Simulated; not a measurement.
**EuPd2: parallel and opposed starts**

Aim: find out whether EuPd2 carries moments, and which collinear order costs least.

Program: an electronic-structure code. Level of theory: LDA with U = 7.8 eV on Eu f; plane-wave spin-polarised DFT, collinear, default PAW files, self-consistent single point. Results are calculated unless marked as measured.

Most raw output is cut from this account.

In doubt: couplings from runs with rigid moments are approximate, which bears on exchange couplings and what follows from them.

## 1. The starting structure

It takes space group Fd-3m (No. 227, cubic). Conventional cell: a = 7.771 Å, b = 7.771 Å, c = 7.771 Å, α = 90.00°, β = 90.00°, γ = 90.00°. Nearest to Eu lie 12 Pd at 3.22 Å and 4 Eu at 3.36 Å. Nearest to Pd lie 6 Pd at 2.75 Å and 6 Eu at 3.22 Å. Farther neighbours are not listed.

## 2. Order 1, typed as ferro ++

The first start has every moment pointing the same way.

input.yaml reads:

```yaml
crystal:
  lattice:
    - [0.0, 3.885494814, 3.885494814]
    - [3.885494814, 0.0, 3.885494814]
    - [3.885494814, 3.885494814, 0.0]
  atoms:
    - { symbol: Eu, position: [0.25, 0.25, 0.25], spin: 7.0 }
    - { symbol: Eu, position: [0.0, 0.0, 0.0], spin: 7.0 }
    - { symbol: Pd, position: [0.625, 0.625, 0.125] }
    - { symbol: Pd, position: [0.625, 0.125, 0.625] }
    - { symbol: Pd, position: [0.625, 0.625, 0.625] }
    - { symbol: Pd, position: [0.125, 0.625, 0.625] }
magnetization:
  spin_polarized: true
kpoints:
  mp_grid: { grid: [10, 10, 10] }
hamiltonian:
  xc: lda
  hubbard:
    sites: [{ species: Eu, l: f, u_eff: 7.8 }]
    projectors: ortho-atomic
scf:
  occupations: { method: fermi_dirac, width: 0.1 }
checkpoint:
  write: ground.run
  compress: false
  write_wavefunctions: false
  write_every: 100000
```

Started as:

```sh
$ dft run input.yaml --threads 4 --pin off --max-ram 8192MiB --backend cpu --events-out ev --progress --plain --runs-dir out
```

It took 23 s on 4 threads of Intel Xeon Platinum 8488C (Sapphire Rapids), shared host; peak memory 1.1 GiB.

Site moment by atom:

| atom | site moment (μB) |
| --- | --- |
| Eu1 | 6.96 |
| Eu2 | 6.96 |
| Pd3 | -0.04 |
| Pd4 | -0.04 |
| Pd5 | -0.04 |
| Pd6 | -0.04 |

The run ends ferromagnetic, with moments up to 6.96 μB.

## 3. Run 2 (antiferro +−)

Now an order with opposed moments, at the same cutoff and smearing.

Changes to input.yaml since step 2:

```diff
@@ -7,3 +7,3 @@
     - { symbol: Eu, position: [0.25, 0.25, 0.25], spin: 7.0 }
-    - { symbol: Eu, position: [0.0, 0.0, 0.0], spin: 7.0 }
+    - { symbol: Eu, position: [0.0, 0.0, 0.0], spin: -7.0 }
     - { symbol: Pd, position: [0.625, 0.625, 0.125] }
```

It took 31 s on 4 threads; peak memory 1.2 GiB.

Site moment by atom:

| atom | site moment (μB) |
| --- | --- |
| Eu1 | 6.92 |
| Eu2 | -6.92 |
| Pd3 | 0.00 |
| Pd4 | 0.00 |
| Pd5 | 0.00 |
| Pd6 | 0.00 |

The run ends antiferromagnetic, with moments up to 6.92 μB, 5.83 meV an atom above the first run in free energy.

## 4. Order 3, typed as antiferro q=(0,0,1/2) +−+−

Wavevectors q are in fractions of the reciprocal vectors of the first cell as typed.

The cell is doubled to 12 atoms to hold this order.

input.yaml, the sections that differ from step 3:

```yaml
crystal:
  lattice:
    - [0.0, 3.885494814, 3.885494814]
    - [3.885494814, 0.0, 3.885494814]
    - [7.770989628, 7.770989628, 0.0]
  atoms:
    - { symbol: Eu, position: [0.25, 0.25, 0.125], spin: 7.0 }
    - { symbol: Eu, position: [0.25, 0.25, 0.625], spin: -7.0 }
    - { symbol: Eu, position: [0.0, 0.0, 0.0], spin: 7.0 }
    - { symbol: Eu, position: [0.0, 0.0, 0.5], spin: -7.0 }
    - { symbol: Pd, position: [0.625, 0.625, 0.0625] }
    - { symbol: Pd, position: [0.625, 0.625, 0.5625] }
    - { symbol: Pd, position: [0.625, 0.125, 0.3125] }
    - { symbol: Pd, position: [0.625, 0.125, 0.8125] }
    - { symbol: Pd, position: [0.625, 0.625, 0.3125] }
    - { symbol: Pd, position: [0.625, 0.625, 0.8125] }
    - { symbol: Pd, position: [0.125, 0.625, 0.3125] }
    - { symbol: Pd, position: [0.125, 0.625, 0.8125] }
kpoints:
  mp_grid: { grid: [10, 10, 5] }
# magnetization, hamiltonian, scf, checkpoint: as in step 3
```

Elapsed: 2.4 min, on 4 threads; peak memory 3.4 GiB; 9.4 min of CPU time.

Site moment by atom:

| atom | site moment (μB) |
| --- | --- |
| Eu1 | 6.94 |
| Eu2 | -6.94 |
| Eu3 | 6.94 |
| Eu4 | -6.94 |
| Pd5 | -0.03 |
| Pd6 | 0.03 |
| Pd7 | 0.00 |
| Pd8 | 0.00 |
| Pd9 | 0.00 |
| Pd10 | 0.00 |
| Pd11 | 0.00 |
| Pd12 | 0.00 |

The run ends antiferromagnetic, with moments up to 6.94 μB, 2.82 meV an atom above the first run in free energy.

## 5. Order 4, typed as antiferro q=(0,0,1/2) +−−+

A self-consistent run from these starting moments shows which magnetic state they lead to.

The cell is doubled to 12 atoms to hold this order.

Changes to input.yaml since step 4:

```diff
@@ -8,4 +8,4 @@
     - { symbol: Eu, position: [0.25, 0.25, 0.625], spin: -7.0 }
-    - { symbol: Eu, position: [0.0, 0.0, 0.0], spin: 7.0 }
-    - { symbol: Eu, position: [0.0, 0.0, 0.5], spin: -7.0 }
+    - { symbol: Eu, position: [0.0, 0.0, 0.0], spin: -7.0 }
+    - { symbol: Eu, position: [0.0, 0.0, 0.5], spin: 7.0 }
     - { symbol: Pd, position: [0.625, 0.625, 0.0625] }
```

Wall time 2.1 min (4 threads); peak memory 3.4 GiB.

The run ends antiferromagnetic, with moments up to 6.93 μB, 4.45 meV an atom above the first run in free energy.

## 6. Run 5 (antiferro q=(0,1/2,1/2) +−+−)

This order needs a doubled cell of 12 atoms.

This run holds the same structure in another cell (b 5.495 → 10.990 Å, c 10.990 → 9.517 Å, α 60.0 → 30.0°, β 60.0 → 54.7°).

input.yaml, the sections that differ from step 5:

```yaml
crystal:
  lattice:
    - [0.0, 3.885494814, 3.885494814]
    - [7.770989628, 0.0, 7.770989628]
    - [7.770989628, 3.885494814, 3.885494814]
  atoms:
    - { symbol: Eu, position: [0.25, 0.0, 0.25], spin: 7.0 }
    - { symbol: Eu, position: [0.25, 0.5, 0.25], spin: -7.0 }
    - { symbol: Eu, position: [0.0, 0.0, 0.0], spin: 7.0 }
    - { symbol: Eu, position: [0.0, 0.5, 0.0], spin: -7.0 }
    - { symbol: Pd, position: [0.625, 0.25, 0.125] }
    - { symbol: Pd, position: [0.625, 0.75, 0.125] }
    - { symbol: Pd, position: [0.625, 0.75, 0.625] }
    - { symbol: Pd, position: [0.625, 0.25, 0.625] }
    - { symbol: Pd, position: [0.625, 0.0, 0.625] }
    - { symbol: Pd, position: [0.625, 0.5, 0.625] }
    - { symbol: Pd, position: [0.125, 0.0, 0.625] }
    - { symbol: Pd, position: [0.125, 0.5, 0.625] }
kpoints:
  mp_grid: { grid: [10, 5, 10] }
# magnetization, hamiltonian, scf, checkpoint: as in step 5
```

Wall time 4.1 min (4 threads); peak memory 5.2 GiB.

The run ends antiferromagnetic, with moments up to 6.93 μB, 3.77 meV an atom above the first run in free energy.

## 7. The states side by side

Lowest of the starts tried; no proof of the ground state. Ranking, by row:

| typed order | final state | order kept | energy over the lowest (meV an atom) | energy (meV a magnetic atom) | largest moment (μB) | net moment (μB a cell) | atoms |
| --- | --- | --- | --- | --- | --- | --- | --- |
| ferro ++ | ferromagnetic | yes | 0 | 0 | 6.957 | 14.18 | 6 |
| antiferro q=(0,0,1/2) +-+- | antiferromagnetic | yes | 2.819 | 8.456 | 6.94 | 0 | 12 |
| antiferro q=(0,1/2,1/2) +-+- | antiferromagnetic | yes | 3.768 | 11.3 | 6.933 | 0 | 12 |
| antiferro q=(0,0,1/2) +--+ | antiferromagnetic | yes | 4.446 | 13.34 | 6.926 | 0 | 12 |
| antiferro +- | antiferromagnetic | yes | 5.827 | 17.48 | 6.919 | 0 | 6 |

## 8. Against a Heisenberg model

Couplings from a run on the lowest state (rigid moments), the nearest shells, then any above a tenth of the largest J:

| pair | distance (Å) | mean J (meV) | range within the shell (meV) |
| --- | --- | --- | --- |
| Eu–Eu | 3.36 | 1.88 | 0 |
| Eu–Eu | 5.49 | 0.0937 | 0 |
| Eu–Eu | 6.44 | 0.133 | 0 |
| Eu–Eu | 7.77 | 0.0162 | 0 |
| Eu–Eu | 8.47 | 0.0118 | 0 |
| Eu–Eu | 9.52 | 0.0154 | 0 |
| Eu–Eu | 10.09 | 0.0105 | 0 |

With E = −Σ J e·e over ordered pairs, summed pair by pair out to 10.99 Å, the orders cost (meV a magnetic atom):

| typed order | self-consistent | from the couplings |
| --- | --- | --- |
| ferro ++ | 0.0 | 0.0 |
| antiferro q=(0,0,1/2) +-+- | 8.5 | 8.2 |
| antiferro q=(0,1/2,1/2) +-+- | 11.3 | 11.4 |
| antiferro q=(0,0,1/2) +--+ | 13.3 | 14.0 |
| antiferro +- | 17.5 | 18.8 |

## 9. Results

| Quantity | Value |
| --- | --- |
| lowest state found | ferromagnetic (typed ferro ++) |
| largest site moment in that state | 6.96 μB |
| net moment a cell in that state | 14.2 μB |
| next state | antiferromagnetic, 8.46 meV a magnetic atom higher |

Of the runs that finished, the ferromagnetic state from the start «ferro ++» lies lowest, with moments up to 6.96 μB, 8.5 meV a magnetic atom below the next, an antiferromagnetic state. The moments on Eu change by no more than 1 % between the orders, so they keep their size. The couplings rank the orders as the self-consistent runs do; the largest miss is 1.34 meV, on an order at 17.5 meV.

To bear in mind: Only free energies at a smearing of 0.1 eV are compared; with states at the Fermi level the differences shift at zero width. Only 5 distinct end states were reached, which is no proof of the ground state: further patterns and wavevectors are not in the ranking. The cell is a computed entry of a database, at its computed volume; whether it is the phase that this substance takes at low temperature was not checked, so the results belong to this structure alone. The 4f shell is half filled, so it carries no orbital moment to first order.

[Logs and program files are shortened in this print: banners, set-up blocks, solver, clock and traceback lines can be left out without a mark of their own.]

[Logs are printed without paths, hosts, clocks, repeated set-up lines and the standing remarks that a program may print on its own settings, such as how far it seeks lower states.]

[Hosts, paths, dates, database ids (printed as entryN), source tags and the programs' standing remarks are cut or masked in the printed files.]

[Where a cell is said to come from a database of computed structures, the database is the Materials Project.]
